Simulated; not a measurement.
# Monolayer T-SnSe2: surface electronic structure, part 3 of 3

Wanted: the bands by layer, the work function or ionisation potential, and valence spectra of monolayer T-SnSe2. Spin–orbit coupling is left out of the bands unless a step names it.

DFT, PBEsol, plane-wave PAW, scalar-relativistic; PAW set soft_1.

So far, gap on the k-mesh (eV): step 2 (the crystal that the slab is cut from) 0.647.

**4. Bands by layer (continued)**

Shapes are the site's partial DOS without matrix elements, which overweights lines from ligand s bands. Intensity against emission energy less the core level's binding energy, zero at the valence-band maximum; read off at these points; values in % of the unpolarised maximum:

```
emission energy less the core level's binding energy (eV)  Se K-beta valence  Se K-beta valence, E along x  Se K-beta valence, E along y  Se K-beta valence, E along z  Se L3-N1
                                                    -22.0              0.865                         0.846                         0.846                         0.903     0.581
                                                    -21.0               1.09                          1.07                          1.07                          1.13      1.15
                                                    -20.0              0.994                         0.976                         0.976                          1.03     0.760
                                                    -19.0              0.967                         0.946                         0.946                          1.01     0.862
                                                    -18.0               1.04                          1.02                          1.02                          1.10      1.14
                                                    -17.0               1.19                          1.16                          1.16                          1.25      1.65
                                                    -16.0               1.40                          1.36                          1.36                          1.50      2.64
                                                    -15.0               1.74                          1.66                          1.66                          1.92      5.06
                                                    -14.0               2.34                          2.17                          2.17                          2.70      14.5
                                                    -13.0               3.12                          2.90                          2.90                          3.55      43.9
                                                    -12.0               3.53                          3.41                          3.41                          3.75      96.3
                                                    -11.0               3.87                          3.87                          3.87                          3.88      38.3
                                                    -10.0               4.84                          4.96                          4.96                          4.60      9.80
                                                     -9.0               6.94                          7.30                          7.30                          6.22      4.68
                                                     -8.0               11.5                          12.5                          12.5                          9.54      3.71
                                                     -7.0               19.2                          20.6                          20.6                          16.3      7.13
                                                     -6.0               24.0                          23.6                          23.6                          24.9      9.95
                                                     -5.0               31.6                          32.0                          32.0                          30.8      4.33
                                                     -4.0               49.4                          51.5                          51.5                          45.3      4.27
                                                     -3.0               69.0                          69.2                          69.2                          68.7      4.39
                                                     -2.0               86.0                          82.3                          82.3                          93.4      3.46
                                                     -1.0               99.8                          89.6                          89.6                           120      2.01
                                                     -0.9               99.9                          89.5                          89.5                           121      1.91
                                                      0.0               74.8                          69.5                          69.5                          85.3     0.945
                                                      1.0               35.9                          34.2                          34.2                          39.3     0.501
```

Sums over each group's atoms; left-over states aren't shared out by site. Site centres, by row:

```
  group  element  shell  occupied states  centre of occupied part (eV)  centre up to the window's top (eV)
layer 1       Se     4s            1.836                        -11.17                              -10.02
layer 1       Se     4p            4.417                        -2.169                             -0.6857
layer 2       Sn     5s            1.284                        -7.534                               -4.28
layer 2       Sn     5p            2.085                        -5.174                                1.13
layer 2       Sn     4d            9.998                        -20.98                              -20.97
layer 3       Se     4s            1.836                        -11.17                              -10.02
layer 3       Se     4p            4.417                        -2.169                             -0.6857
```

Window up to 7.0 eV. Shell moments, by row:

```
element  shell  occupied states an atom  centre of occupied part (eV)  rms width of occupied part (eV)  centre up to the window's top (eV)  rms width up to the window's top (eV)
     Se     4s                    1.836                        -11.17                            2.669                              -10.02                                  4.838
     Se     4p                    4.417                        -2.169                            2.204                             -0.6857                                  3.348
     Sn     5s                    1.284                        -7.534                            2.701                               -4.28                                  4.984
     Sn     5p                    2.085                        -5.174                            4.153                                1.13                                  5.664
     Sn     4d                    9.998                        -20.98                            1.002                              -20.97                                  1.037
```

The spectra weight each projected shell by its atomic cross section (Dirac–Hartree–Slater) and angular factor, for linear light with the analyser at 10° from the polarisation. Broadening, on top of any smearing of the DOS itself: a Gaussian of 0.6 eV and a Lorentzian of 0.1 eV plus 0 times the binding energy (full widths), Fermi edge at 20 K. Each atom is damped by exp[−depth/(λ cos θ)], θ = 60° from the normal, λ from the universal curve. Curves are cut 10 eV under the photon energy, above any shell that the free atom's threshold puts out of reach, or at the lower edge of the window: 10.6 eV at 21.2 eV, 23 eV at 150 eV, 23 eV at 1486.7 eV, 23 eV at 5414.7 eV and 23 eV at 5950 eV. Dipole terms alone, which is rough above 3 keV; no background, satellites or final-state effects.

How the area divides among the shells (%):

```
shell  21.2 eV  150 eV  1486.7 eV  5414.7 eV  5950 eV
Se 4s      0.0    44.3       10.2       29.2     31.4
Se 4p     94.8    37.8       13.7       15.8     15.6
Sn 5s      0.0     6.9        2.0        6.8      7.4
Sn 5p      5.2     2.2        1.8        3.8      3.9
Sn 4d      0.0     8.9       72.3       44.5     41.6
```

Cross sections used, in Mb an electron:

```
shell  21.2 eV  150 eV  1486.7 eV  5414.7 eV  5950 eV
Se 4s        -   0.040     0.0011     8.1e-5   6.6e-5
Se 4p      2.0   0.021     6.9e-4     2.4e-5   1.9e-5
Sn 5s   0.0091   0.020     6.1e-4     5.4e-5   4.4e-5
Sn 5p     0.64  0.0077     3.7e-4     2.2e-5   1.7e-5
Sn 4d        -   0.036     0.0037     7.0e-5   5.0e-5
```

Regions along c: top from 10.2 to 14.6 Å, middle from 8.4 to 9.6 Å.

States with weight above 0.08 nearest the zero at K of the zone, within the window kept, -7.2 to 5.4 eV (levels that the program groups as degenerate share a row):

```
E (eV)  weight, total  weight, top  weight, middle
 -7.21           1.00         0.13            0.40
 -3.74           2.00         0.50            0.53
 -3.35           1.00         0.32            0.06
 -0.87           2.00         0.67            0.25
  1.87           1.00         0.35            0.19
  5.30           2.00         0.51            0.65
```

States with weight above 0.08 nearest the zero at Γ of the zone, within the window kept, -7.2 to 5.4 eV (levels that the program groups as degenerate share a row):

```
E (eV)  weight, total  weight, top  weight, middle
 -5.65           1.00         0.26            0.34
 -1.14           1.00         0.31            0.12
 -0.48           2.00         0.61            0.27
 -0.07           2.00         0.68            0.18
  1.63           1.00         0.23            0.20
  3.03           1.00         0.22            0.18
  4.61           2.00         0.33            0.82
```

States with weight above 0.08 nearest the zero at M of the zone, within the window kept, -7.2 to 5.4 eV (levels that the program groups as degenerate share a row):

```
E (eV)  weight, total  weight, top  weight, middle
 -7.09           1.00         0.17            0.36
 -4.50           1.00         0.27            0.19
 -2.35           1.00         0.29            0.22
 -2.28           1.00         0.24            0.23
 -0.73           1.00         0.32            0.15
 -0.34           1.00         0.38            0.04
  0.78           1.00         0.28            0.23
  4.05           1.00         0.26            0.14
  5.43           1.00         0.31            0.20
```

The largest force component on a free atom is 0.050 eV/Å, a little over the usual target of 0.03 eV/Å.

**5. Outcome**

- ionisation potential: 6.03 eV
- electron affinity (Kohn–Sham): 5.25 eV

In words: The valence top of monolayer T-SnSe2 lies 6.03 eV below the vacuum and the lowest empty level 5.25 eV. The gap on the path is indirect, from a point between Γ and M to M. The scalar-relativistic gap is 0.13 eV wider than in the crystal as given, the usual direction, since the bands that disperse along the stacking narrow in few sheets; relaxation of the sheet may add to it. At 21.2 eV the valence spectrum has its highest listed peaks within 10.2 eV at 0.7 eV (Se 4p), 2.4 eV (Se 4p) and 3.9 eV (Se 4p). At 1486.7 eV the valence spectrum has its highest listed peaks within 13 eV at 0.7 eV (Se 4p), 2.4 eV (Se 4p), 3.9 eV (Se 4p), 6.9 eV (Sn 5s) and 11.8 eV (Se 4s), and the deeper Sn 4d line at 21.0 eV is higher still (without the spin–orbit splitting that a measurement shows). The shell named is the one with most of the intensity, cross sections included, not always the one with most states there. In the main run, from 1486.7 eV towards hard X-rays the Se 4s share grows by 21 points, as its cross section falls more slowly with photon energy than those of the shells it gains on. The in-plane lattice is the parent's, not this functional's own, and band edges are sensitive to such strain. Semilocal functionals put filled localised shells such as Sn 4d too near the top of the filled states. Spin–orbit coupling is left out, which matters for the heavy atoms here. The affinity uses the Kohn–Sham gap, which is too small, so the true affinity is lower and the true ionisation potential usually higher.

Run times and hardware (SnSe2, 3 atoms, cutoff 420 eV), all on 4 threads of Arm Neoverse V1, shared host:

| run | level | k-mesh | dense mesh | wall time |
| --- | --- | --- | --- | --- |
| SCF and DOS | PBEsol | 12×12×6 | 12×12×8 | 9 s |
| relaxation of atoms | PBEsol+D3(BJ) | 6×6×1 | – | 3.9 s |
| SCF, states at listed k-points and DOS | PBEsol | 12×12×1 | – | 6.3 s |

[Logs are printed without paths, hosts, clocks, repeated set-up lines and the standing remarks that a program may print on its own settings, such as how far it seeks lower states.]

[Hosts, paths, dates, database ids (printed as entryN), source tags and the programs' standing remarks are cut or masked in the printed files.]

[Maps of the electrostatic potential energy from the program leave out the sawtooth potential of an applied field or a dipole correction, so their vacuum need not be flat; work functions include it.]
